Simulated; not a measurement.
## Glassy CaAl2SiO6 (130 atoms): geometry optimisation

Aim: bring glassy CaAl2SiO6 (130 atoms) to a nearby minimum of the energy and see what moves.

Main program and level: unnamed code; Kohn-Sham DFT, PBE, PAW (set soft_2), plane waves.

Measured values to set the calculation against. A Ca0.33Al0.67Si0.33O2 glass plate was measured by high-energy x-ray diffraction at 20 K and the Si-O distance was fitted in the PDF (“Polyhedral units and network connectivity in calcium aluminosilicate glasses from high-energy x-ray diffraction”, 2000, arxiv:cond-mat/0007490): nearest Si–O distance 1.6 Å; nearest Al–O distance 1.75 Å; number of O about Al 3.95; nearest Ca–O distance 2.34 Å; number of O about Ca 5.3.

Report form: the programs' logs are mostly left out.

## 1. Set-up

The cell holds 130 atoms: 26 Al, 13 Ca, 78 O and 13 Si. Cell: a = 11.756 Å, b = 11.756 Å, c = 11.756 Å, α = 90.0°, β = 90.0°, γ = 90.0°. 130 atoms (26 Al, 13 Ca, 78 O, 13 Si) placed at random at 2.9 g/cm³, melted at 4500 K for 20 ps at fixed volume with the Morse and Coulomb pair potential with partial charges (Pedone, Malavasi, Menziani, Cormack and Segre, J. Phys. Chem. B 110, 11780 (2006)). Quenched from 4500 K to 300 K at 20 K/ps and fixed volume, held 5 ps.

What the set-up can't give: The quench rate of 20 K/ps is many orders above laboratory rates, so the cell is likely richer in defects and strain than a real sample. The starting topology of bonds comes from the classical model. Only the Γ point is sampled, in a cell whose shortest periodic width is 12 Å.

## 2. Single point at the start

A single point comes first, to see the forces before anything moves.

input.yaml

```yaml
crystal:
  lattice:
    - [11.7561, 0.0, 0.0]
    - [0.0, 11.7561, 0.0]
    - [0.0, 0.0, 11.7561]
  atoms:
    - { symbol: Al, position: [0.76571, 0.4467, 0.09415] }
    - { symbol: Al, position: [0.42123, 0.84362, 0.48376] }
    - { symbol: Al, position: [0.35658, 0.88318, 0.11] }
    - { symbol: Al, position: [0.2523, 0.11597, 0.24256] }
    - { symbol: Al, position: [0.01744, 0.32575, 0.16481] }
    - { symbol: Al, position: [0.20854, 0.75933, 0.91599] }
    - { symbol: Al, position: [0.44533, 0.09428, 0.40958] }
    - { symbol: Al, position: [0.07989, 0.55647, 0.23965] }
    - { symbol: Al, position: [0.76001, 0.31342, 0.6271] }
    - { symbol: Al, position: [0.19606, 0.52687, 0.8036] }
    - { symbol: Al, position: [0.55076, 0.0176, 0.17572] }
    - { symbol: Al, position: [0.17792, 0.52336, 0.02698] }
    - { symbol: Al, position: [0.24429, 0.52551, 0.4302] }
    - { symbol: Al, position: [0.45358, 0.36079, 0.39261] }
    - { symbol: Al, position: [0.22757, 0.76313, 0.30766] }
    - { symbol: Al, position: [0.50962, 0.01835, 0.65342] }
    - { symbol: Al, position: [0.77616, 0.99013, 0.40019] }
    - { symbol: Al, position: [0.07221, 0.87504, 0.77608] }
    - { symbol: Al, position: [0.26729, 0.38531, 0.22143] }
    - { symbol: Al, position: [0.58989, 0.49252, 0.55595] }
    - { symbol: Al, position: [0.75736, 0.02526, 0.64722] }
    - { symbol: Al, position: [0.37111, 0.85678, 0.78085] }
    - { symbol: Al, position: [0.91469, 0.84642, 0.57239] }
    - { symbol: Al, position: [0.10676, 0.27222, 0.9676] }
    - { symbol: Al, position: [0.80549, 0.90659, 0.16179] }
    - { symbol: Al, position: [0.48733, 0.66041, 0.92797] }
    - { symbol: Ca, position: [0.6362, 0.89979, 0.92035] }
    - { symbol: Ca, position: [0.97912, 0.16618, 0.64875] }
    - { symbol: Ca, position: [0.88128, 0.40712, 0.36777] }
    - { symbol: Ca, position: [0.8095, 0.17342, 0.14749] }
    - { symbol: Ca, position: [0.66992, 0.50992, 0.80678] }
    - { symbol: Ca, position: [0.19536, 0.26621, 0.50349] }
    [... 92 atom lines left out ...]
    - { symbol: Si, position: [0.0318, 0.46533, 0.59943] }
    - { symbol: Si, position: [0.8205, 0.62605, 0.54853] }
    - { symbol: Si, position: [0.471, 0.29046, 0.66832] }
    - { symbol: Si, position: [0.96708, 0.75653, 0.31156] }
    - { symbol: Si, position: [0.64556, 0.6904, 0.13119] }
    - { symbol: Si, position: [0.85219, 0.32966, 0.88092] }
kpoints:
  mp_grid: { grid: [1, 1, 1] }
hamiltonian:
  xc: pbe
scf:
  occupations: { method: fixed }
output:
  forces: true
  stress: true
  populations: true
  dos:
    method: { smearing: { sigma: 0.15 } }
    de: 0.1
    projected: { site_lists: { Al: [Al], Ca: [Ca], O: [O], Si: [Si] } }
  eigenvalues: true
```

Run with:

```console
$ dft run input.yaml --threads 4 --pin off --max-ram 8192MiB --backend cpu --events-out ev --progress --plain --runs-dir out
```

Elapsed: 34 s, on 4 threads of Arm Neoverse V2, shared host; peak memory 2.4 GiB; 2.2 min of CPU time.

Numbers from this run:

* free energy: -90290.8668 eV
* free energy per atom: -694.5451 eV/atom
* SCF cycles: 9
* pressure: 6.895 GPa
* r.m.s. force component: 1.079 eV/Å
* longest force: 4.254 eV/Å
* Fermi energy: 5.368 eV
* gap (highest filled to lowest empty level): 3.391 eV
* spilling of the projection: 0.01186

The r.m.s. force component of 1.1 eV/Å and the pressure of 6.9 GPa set the starting point.

Length of the force by element:

| element | coordination | atoms | mean length of the force (eV/Å) | spread | least | most |
| --- | --- | --- | --- | --- | --- | --- |
| Al | all | 26 | 1.81 | 0.689 | 0.636 | 3.27 |
| Ca | all | 13 | 0.643 | 0.349 | 0.0912 | 1.48 |
| O | all | 78 | 1.68 | 0.84 | 0.271 | 4.25 |
| Si | all | 13 | 2.28 | 0.716 | 1.48 | 4.11 |

## 3. Cell and atoms relaxed

The cell is relaxed with the atoms, since the starting lattice needn't suit this functional.

input.yaml, the sections that differ from step 2:

```yaml
output:
  forces: true
relax:
  f_tol: 0.05
  max_steps: 200
  cell: {}
# crystal, kpoints, hamiltonian, scf: as in step 2
```

Run time: 7.6 min. Hardware: 4 threads; peak memory 2.2 GiB; 29 min of CPU time.

Step by step (22 of 25):

| step | energy less that of the first step (eV) | largest force component (eV/Å) | pressure (GPa) | volume (Å³) |
| --- | --- | --- | --- | --- |
| 1 | 0.0000 | 3.7194 | 6.89 | 1624.76 |
| 2 | -5.9580 | 2.3630 | 3.77 | 1641.40 |
| 3 | -9.0217 | 0.8118 | -0.17 | 1670.79 |
| 4 | -9.7600 | 0.4574 | -0.11 | 1671.75 |
| 6 | -10.4317 | 0.4292 | 0.01 | 1680.26 |
| 7 | -10.6338 | 0.2868 | 0.03 | 1684.80 |
| 8 | -10.7968 | 0.3829 | 0.05 | 1692.31 |
| 9 | -10.8429 | 0.3247 | -0.19 | 1695.67 |
| 10 | -10.9232 | 0.6213 | 0.04 | 1693.27 |
| 11 | -11.1257 | 0.2817 | 0.01 | 1693.24 |
| 12 | -11.2632 | 0.2792 | 0.02 | 1693.56 |
| 14 | -11.3070 | 0.3116 | -0.02 | 1697.98 |
| 15 | -11.3360 | 0.1578 | 0.00 | 1702.31 |
| 16 | -11.3420 | 0.2800 | 0.01 | 1703.17 |
| 17 | -11.2922 | 0.2211 | 0.00 | 1705.12 |
| 18 | -11.3650 | 0.0712 | 0.02 | 1704.01 |
| 19 | -11.3607 | 0.0979 | 0.03 | 1704.27 |
| 20 | -11.3679 | 0.0468 | 0.00 | 1704.74 |
| 22 | -11.8303 | 0.0907 | -0.02 | 1714.67 |
| 23 | -11.8283 | 0.1038 | 0.03 | 1715.81 |
| 24 | -11.8333 | 0.0401 | -0.02 | 1716.39 |
| 25* | -11.8764 | 0.0401 | 0.00 | 1716.39 |

Relaxation steps marked * repeat the geometry before them on a plane-wave basis chosen anew for their cell, so energy and pressure can jump there. Other such steps can lie between the rows shown. Relaxation steps 17, 19 were tried and not accepted.

| cell as run | before | after | change |
| --- | --- | --- | --- |
| a (Å) | 11.756 | 11.866 | +0.9 % |
| b (Å) | 11.756 | 11.958 | +1.7 % |
| c (Å) | 11.756 | 12.110 | +3.0 % |
| α (°) | 90.00 | 88.51 | -1.7 % |
| β (°) | 90.00 | 92.19 | +2.4 % |
| γ (°) | 90.00 | 90.13 | +0.1 % |
| volume (Å³/atom) | 12.50 | 13.20 | +5.6 % |

The atoms that moved most (Å, as changes of fractional coordinates times the final cell):

```
atom      dx      dy      dz  length
 Al9  -0.717  -0.828   0.344   1.148
Al22  -0.238   0.527   0.723   0.925
O101  -0.256   0.180   0.793   0.853
Ca34  -0.580   0.514   0.339   0.846
Ca33  -0.352  -0.358  -0.652   0.823
O112   0.187  -0.461   0.476   0.688
 O96  -0.123  -0.522   0.407   0.673
O115   0.417   0.500  -0.139   0.666
```

The relaxation changed the energy by -91.4 meV/atom, and atoms moved by 0.41 Å r.m.s., 1.1 Å at most.

## 4. Local order after relaxation

Bonds before and after, by the cutoffs listed below:

```
pair  bonds before  bonds after  mean before (Å)  mean after (Å)  spread before (Å)  spread after (Å)
O-Al           109          106            1.784           1.794              0.115             0.061
O-Ca            87           83            2.588           2.508              0.237             0.206
O-Si            52           52            1.614           1.643              0.042             0.029
```

Density 2.74 g/cm³, 13.20 Å³ an atom.

g(r), total and by pair (bins of 0.2 Å):

| r (Å) | total | O-O | O-Al | O-Ca | O-Si | Al-Al | Al-Ca |
| --- | --- | --- | --- | --- | --- | --- | --- |
| 1.50 | 0.10 | 0.00 | 0.00 | 0.00 | 0.81 | 0.00 | 0.00 |
| 1.70 | 3.13 | 0.00 | 6.95 | 0.00 | 12.15 | 0.00 | 0.00 |
| 1.90 | 0.96 | 0.00 | 3.99 | 0.00 | 0.00 | 0.00 | 0.00 |
| 2.10 | 0.09 | 0.00 | 0.16 | 0.43 | 0.00 | 0.00 | 0.00 |
| 2.30 | 0.42 | 0.00 | 0.12 | 3.26 | 0.00 | 0.00 | 0.00 |
| 2.50 | 0.69 | 0.87 | 0.00 | 3.08 | 0.00 | 0.32 | 0.00 |
| 2.70 | 1.40 | 3.18 | 0.09 | 1.67 | 0.00 | 0.54 | 0.00 |
| 2.90 | 1.06 | 2.27 | 0.28 | 0.48 | 0.00 | 1.61 | 0.00 |
| 3.10 | 1.23 | 1.39 | 0.64 | 0.22 | 0.00 | 3.60 | 2.88 |
| 3.30 | 0.99 | 1.06 | 0.58 | 0.55 | 0.79 | 3.16 | 1.68 |
| 3.50 | 0.92 | 0.68 | 0.98 | 0.65 | 1.00 | 0.50 | 2.65 |
| 3.70 | 0.96 | 0.69 | 1.23 | 0.65 | 1.38 | 0.00 | 2.07 |
| 3.90 | 0.94 | 0.49 | 1.21 | 1.23 | 1.60 | 0.27 | 1.61 |
| 4.10 | 0.97 | 0.42 | 1.54 | 1.04 | 1.69 | 0.72 | 0.82 |
| 4.30 | 1.18 | 0.73 | 1.88 | 1.03 | 1.77 | 0.99 | 0.56 |
| 4.50 | 1.12 | 0.85 | 1.44 | 1.45 | 1.57 | 1.01 | 0.40 |
| 4.70 | 0.96 | 1.12 | 0.81 | 1.00 | 0.58 | 1.48 | 0.73 |
| 4.90 | 0.95 | 1.34 | 0.66 | 1.01 | 0.59 | 0.42 | 0.92 |
| 5.10 | 1.09 | 1.57 | 0.56 | 1.63 | 0.57 | 0.70 | 0.70 |
| 5.30 | 0.94 | 1.23 | 0.69 | 0.96 | 0.60 | 0.50 | 0.94 |
| 5.50 | 0.92 | 1.13 | 0.74 | 0.69 | 0.87 | 1.06 | 0.88 |
| 5.70 | 0.92 | 0.84 | 0.82 | 0.77 | 1.08 | 1.24 | 1.19 |

Bonds by pair of elements; cutoffs follow the first minimum of g(r), held within bounds set by covalent radii, and pairs that aren't listed don't count as bonded:

| pair A-B | cutoff (Å) | bonds | mean length (Å) | spread (Å) | shortest (Å) | B about A | A about B |
| --- | --- | --- | --- | --- | --- | --- | --- |
| O-Al | 2.23 | 106 | 1.79 | 0.061 | 1.71 | 1.36 | 4.08 |
| O-Ca | 3.12 | 83 | 2.51 | 0.206 | 2.17 | 1.06 | 6.38 |
| O-Si | 2.12 | 52 | 1.64 | 0.029 | 1.57 | 0.667 | 4 |

How many atoms have how many bonded neighbours:

```
element  mean   2   3   4  5  6  7  8
     Al  4.08   0   0  24  2  0  0  0
     Ca  6.38   0   0   0  1  7  4  1
      O  3.09  13  45  20  0  0  0  0
     Si     4   0   0  13  0  0  0  0
```

Bond angles (no mean is given where the spread exceeds 20°):

```csv
angle,count,mean (°),spread (°)
O-Ca-O,227,-,-
O-Al-O,164,109,14.1
Al-O-Ca,93,107,16.9
O-Si-O,78,109,5.7
Ca-O-Si,54,109,19
```

Oxygen atoms by the number of network formers (Si, P, Ge, B, Al, As, Ga) bound to them:

| network formers bound to O | O atoms | per cent |
| --- | --- | --- |
| 0 | 0 | 0 |
| 1 | 9 | 11.5 |
| 2 | 58 | 74.4 |
| 3 | 11 | 14.1 |

Network units: each former by its oxygen neighbours and how many of them bridge to another former:

```
former  O neighbours  bridging O  atoms
    Si             4           3      6
    Si             4           4      7
    Al             4           3      3
    Al             4           4     21
    Al             5           5      2
```

Bond length by coordination (bonds to H left out):

```
element  coordination  atoms  mean bond length (Å)
     Al             4     24                  1.78
     Al             5      2                  1.89
     Ca             5      1                  2.43
     Ca             6      7                  2.49
     Ca             7      4                  2.52
     Ca             8      1                  2.60
      O             2     13                  1.70
      O             3     45                  1.96
      O             4     20                  2.19
```

Rings of the network by King's shortest-path rule, up to 12 atoms, one path for each pair of neighbours; H, halogens, alkali and alkaline-earth atoms are left out, and the last column divides by all other atoms, bonded or not:

| ring size (atoms) | rings | per network atom |
| --- | --- | --- |
| 4 | 3 | 0.026 |
| 6 | 7 | 0.06 |
| 8 | 18 | 0.154 |
| 10 | 12 | 0.103 |
| 12 | 26 | 0.222 |

First main peaks of g(r), for some of the pairs, lie near 2.7 Å (O-O), 1.8 Å (O-Al), 2.4 Å (O-Ca), 1.6 Å (O-Si) and 3.1 Å (Al-Al). By these cutoffs 92 % of Al atoms have 4, 54 % of Ca atoms have 6, 58 % of O atoms have 3 and all Si atoms have 4 bonded neighbours. 74 % of the oxygens bridge two formers (Si and Al) and 12 % are non-bridging; 14 % join three. The commonest Al unit has 4 oxygens, 4 of them shared with other formers (21 of 26 atoms). Rings of 12 atoms are the most common (39 % of those counted); sizes run from 4 to 12, where the search stops.

[end of part 1 of 2]

[Logs are printed without paths, hosts, clocks, repeated set-up lines and the standing remarks that a program may print on its own settings, such as how far it seeks lower states.]

[Hosts, paths, dates, database ids (printed as entryN), source tags and the programs' standing remarks are cut or masked in the printed files.]
